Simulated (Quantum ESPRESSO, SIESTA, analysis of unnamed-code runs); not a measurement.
**Al_As in AlAs (F-43m): levels and formation energies (SIESTA)**

Question: at which Fermi levels does Al_As in AlAs (F-43m) change its charge? Model: a cell of 54 host atoms with 1 As taken out and 1 Al put in.

Calculated with SIESTA 5.4.2; SIESTA numerical-orbital DFT, PBEsol, DZP basis, PseudoDojo 0.4.1 potentials converted to PSML; charged supercells in a uniform background, point-charge correction with alignment at far sites.

**1. The structure**

The cell holds 54 atoms: 28 Al and 26 As. Cell: a = 12.091 Å, b = 12.091 Å, c = 12.091 Å, α = 59.9°, β = 59.9°, γ = 59.9°. It derives from AlAs (space group F-43m). Nearest the centre at fractional (0.417, 0.417, 0.417): Al28 at 0.00 Å, Al29 at 2.47 Å, Al45 at 2.47 Å, Al33 at 2.47 Å, Al27 at 2.47 Å, As16 at 4.03 Å, As24 at 4.03 Å, As12 at 4.03 Å.

Coordinates:

```xyz
54
Lattice="0.0079 8.5500 8.5500 8.5500 0.0079 8.5500 8.5500 8.5500 0.0079" Properties=species:S:1:pos:R:3 pbc="T T T"
Al    0.0004    0.0004    0.0004
As    1.4252    1.4252    1.4252
Al    2.8504    2.8504    0.0030
As    4.2752    4.2752    1.4278
Al    5.7004    5.7004    0.0056
As    7.1252    7.1252    1.4305
Al    2.8504    0.0030    2.8504
As    4.2752    1.4278    4.2752
Al    5.7004    2.8530    2.8530
As    7.1252    4.2778    4.2778
Al    8.5503    5.7030    2.8556
As    9.9752    7.1278    4.2805
Al    5.7004    0.0056    5.7004
As    7.1252    1.4305    7.1252
Al    8.5503    2.8556    5.7030
As    9.9752    4.2805    7.1278
Al   11.4003    5.7056    5.7056
As   12.8252    7.1304    7.1304
Al    0.0030    2.8504    2.8504
As    1.4278    4.2752    4.2752
Al    2.8530    5.7004    2.8530
As    4.2778    7.1252    4.2778
Al    5.7030    8.5503    2.8556
As    7.1278    9.9752    4.2805
Al    2.8530    2.8530    5.7004
As    4.2778    4.2778    7.1252
Al    5.7030    5.7030    5.7030
Al    7.1278    7.1278    7.1278
Al    8.5530    8.5530    5.7056
As    9.9778    9.9778    7.1304
Al    5.7030    2.8556    8.5503
As    7.1278    4.2805    9.9752
Al    8.5530    5.7056    8.5530
As    9.9778    7.1304    9.9778
Al   11.4029    8.5556    8.5556
As   12.8278    9.9804    9.9804
Al    0.0056    5.7004    5.7004
As    1.4305    7.1252    7.1252
Al    2.8556    8.5503    5.7030
As    4.2805    9.9752    7.1278
Al    5.7056   11.4003    5.7056
As    7.1304   12.8252    7.1304
Al    2.8556    5.7030    8.5503
As    4.2805    7.1278    9.9752
Al    5.7056    8.5530    8.5530
As    7.1304    9.9778    9.9778
Al    8.5556   11.4029    8.5556
As    9.9804   12.8278    9.9804
Al    5.7056    5.7056   11.4003
As    7.1304    7.1304   12.8252
Al    8.5556    8.5556   11.4029
As    9.9804    9.9804   12.8278
Al   11.4056   11.4056   11.4056
As   12.8304   12.8304   12.8304
```

Known beforehand: the electronic dielectric constant, 10.53, and the static one, 12.59, from a response run on this crystal (DFPT, PBEsol, Quantum ESPRESSO) at that run's own cell.

The cell's shortest repeat is 12.1 Å.

The primitive cell was relaxed at this level beforehand, to 46.23 Å³.

The defect-free supercell was relaxed beforehand, from displaced atoms: they ended at most 0.01 Å from the sites they started about, so the symmetric structure holds.

**2. Band edges**

Levels are counted from the valence top, which comes from the unit cell, dense mesh; the energy of the host comes from the defect-free supercell at the defects' own k-points, so that the host's part of the sampling error cancels.

Input file host.fdf:

```
SystemName                      AlAs
SystemLabel                     host
NumberOfSpecies                 2
NumberOfAtoms                   2
%block ChemicalSpeciesLabel
  1   13 Al
  2   33 As
%endblock ChemicalSpeciesLabel
LatticeConstant                 1.0 Ang
%block LatticeVectors
     0.002620000     2.849984000     2.849984000
     2.849984000     0.002620000     2.849984000
     2.849984000     2.849984000     0.002620000
%endblock LatticeVectors
AtomicCoordinatesFormat         Fractional
%block AtomicCoordinatesAndAtomicSpecies
     0.000068741     0.000068741     0.000068741  1
     0.249926875     0.249926875     0.249926875  2
%endblock AtomicCoordinatesAndAtomicSpecies
%block kgrid.MonkhorstPack
   10   0   0  0.00
    0  10   0  0.00
    0   0  10  0.00
%endblock kgrid.MonkhorstPack
XC.Functional                   GGA
XC.Authors                      PBEsol
PAO.BasisSize                   DZP
PAO.EnergyShift                 0.005 Ry
Mesh.Cutoff                     300 Ry
OccupationFunction              FD
ElectronicTemperature           0.01 eV
MaxSCFIterations                150
SCF.MustConverge                true
SCF.Mixer.Method                Pulay
SCF.Mixer.Weight                0.2
SCF.Mixer.History               10
SCF.DM.Tolerance                1.0e-4
SCF.H.Tolerance                 1.0e-3 eV
WriteForces                     true
Charge.Mulliken                 end
```

On the command line:

```console
> OMP_NUM_THREADS=1 siesta host.fdf > host.out
```

The program printed:

```text
Version         : 5.4.2

                           ***********************
                           *  WELCOME TO SIESTA  *
                           ***********************

[...]
reinit: Reading from file host.fdf

reinit: -----------------------------------------------------------------------
reinit: System Name: AlAs
reinit: -----------------------------------------------------------------------
reinit: System Label: host
reinit: -----------------------------------------------------------------------

initatom: Reading input for the pseudopotentials and atomic orbitals ----------
Species number:   1 Atomic number:   13 Label: Al
Species number:   2 Atomic number:   33 Label: As

[... pseudopotential checks and orbital generation ...]

prinput: Basis input

PAO.BasisType split

%block ChemicalSpeciesLabel
    1   13 Al                      # Species index, atomic number, species label
    2   33 As                      # Species index, atomic number, species label
%endblock ChemicalSpeciesLabel

%block PAO.Basis                 # Define Basis set
# WARNING: This information might be incomplete!
[...]
(Free)E + p*V (eV/cell)    -2945.8793
Target enthalpy (eV/cell)    -2945.8670
[...]
siesta: Final energy (eV):
siesta:  Band Struct. =    -477.781106
siesta:       Kinetic =    2094.732736
siesta:       Hartree =    1025.460157
siesta:         Exch. =    -629.533925
siesta:         Corr. =     -39.760155
siesta:   Exch.-corr. =    -669.294080
siesta:  Ion-electron =   -4159.135716
siesta:       Ion-ion =   -1237.630123
siesta:         Total =   -2945.867026
siesta:         Fermi =      -4.866409
[...]
siesta: Stress tensor (static) (eV/Ang**3):
siesta:     0.000267   -0.000277   -0.000277
siesta:    -0.000277    0.000267   -0.000277
siesta:    -0.000277   -0.000277    0.000267
[...]
siesta: Cell volume =         46.233628 Ang**3
[...]
siesta: Pressure (static):
siesta:                Solid            Molecule  Units
siesta:          -0.00000290         -0.00000292  Ry/Bohr**3
siesta:          -0.00026654         -0.00026794  eV/Ang**3
siesta:          -0.42704974         -0.42929517  kBar
[...]
mulliken: Qtot =       18.000

Mulliken Atomic Populations:
Atom #   charge [q] valence [e]  Species
     1    -0.460703    3.460703  Al
     2     0.460703   14.539297  As
 Total     0.000000

Job completed
```

It took 16 s on 1 MPI rank of Arm Neoverse V2, shared host; peak memory 0.21 GiB.

The gap at this level is 1.52 eV.

Test of the sampling: at one point at (¼, ¼, ¼) the host's energy lies 98 meV an atom above its value on the primitive cell's dense mesh, too far, so all defect runs take a 2×2×2 mesh.

[end of part 1 of 3]

[Logs are printed without paths, hosts, clocks, repeated set-up lines and the standing remarks that a program may print on its own settings, such as how far it seeks lower states.]

[Hosts, paths, dates, database ids (printed as entryN), source tags and the programs' standing remarks are cut or masked in the printed files.]

[For some hosts the program warned that the k-mesh of the response run may be too coarse for force constants and the static dielectric constant; such warnings are not shown here.]

[Charge tables in the logs are Mulliken or Hirshfeld populations, whose sizes and signs can differ; where basis functions stand at a vacancy, SIESTA counts their charge against the missing atom's valence.]

[In relaxation paths of CP2K, step 0 can be the structure after the first move, since the trajectory file begins there, and the last row can be the final structure solved once more.]

[This study's Quantum ESPRESSO runs used version 7.5.]
